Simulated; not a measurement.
```cif
data_ticlo
_symmetry_space_group_name_H-M 'P 1'
_symmetry_Int_Tables_number 1
_cell_length_a 3.1924
_cell_length_b 3.9559
_cell_length_c 20.1392
_cell_angle_alpha 90.000
_cell_angle_beta 90.000
_cell_angle_gamma 90.000
_cell_volume 254.34
loop_
_atom_site_label
_atom_site_type_symbol
_atom_site_fract_x
_atom_site_fract_y
_atom_site_fract_z
_atom_site_occupancy
Cl1 Cl 0.50000 0.50000 0.62196 1
Ti2 Ti 0.00000 0.50000 0.53358 1
O3 O 0.00000 0.00000 0.53015 1
O4 O 0.50000 0.50000 0.46985 1
Ti5 Ti 0.50000 0.00000 0.46642 1
Cl6 Cl 0.00000 0.00000 0.37804 1
_calc_subject 'Bands by layer and vacuum level of monolayer TiClO'
_calc_method 'DFT, PBEsol, plane-wave PAW, default files, scalar-relativistic'
_calc_program 'unnamed code'
_calc_settings_of_one_run 'cutoff 420 eV, 8×8×1 k-mesh, Fermi-Dirac occupations, smearing width 0.02 eV, collinear spin, photon energies (21.2, 150, 1486.7, 8047.8) eV, gaussian fwhm 0.15 eV, lorentzian fwhm at zero 0.1 eV, sample temperature 300 K, light linear, analyser angle 10 deg from the beam (unpolarised) or the polarisation (linear), emission gaussian fwhm 0.3 eV, emission angle 30 deg from the normal, DOS method Gaussian, spectral half width 0.08 eV, supercell matrix ([1, 0, 0], [0, 1, 0], [0, 0, 1]), primitive lattice ([3.19244, 0.0, 0.0], [0.0, 3.955944, 0.0], [0.0, 0.0, 20.1392]) Å, paw, starting moments 0 -0.6 0 0 0.6 0 μB'
_calc_cost '5 runs, 16 min in all on 4 threads of Arm Neoverse V2, shared host (the runs of this entry)'
_calc_notes 'The program’s warnings: seeded moment not kept and xc potential rough in thin density.'
_calc_work_function '5.22 eV'
_calc_ti_3d_centre_of_the_filled_part_above_minus_10_ev_from_the_plotted_curve_middle '-3.93 eV'
```

[Logs are printed without paths, hosts, clocks, repeated set-up lines and the standing remarks that a program may print on its own settings, such as how far it seeks lower states.]

[Hosts, paths, dates, database ids (printed as entryN), source tags and the programs' standing remarks are cut or masked in the printed files.]

[Maps of the electrostatic potential energy from the program leave out the sawtooth potential of an applied field or a dipole correction, so their vacuum need not be flat; work functions include it.]
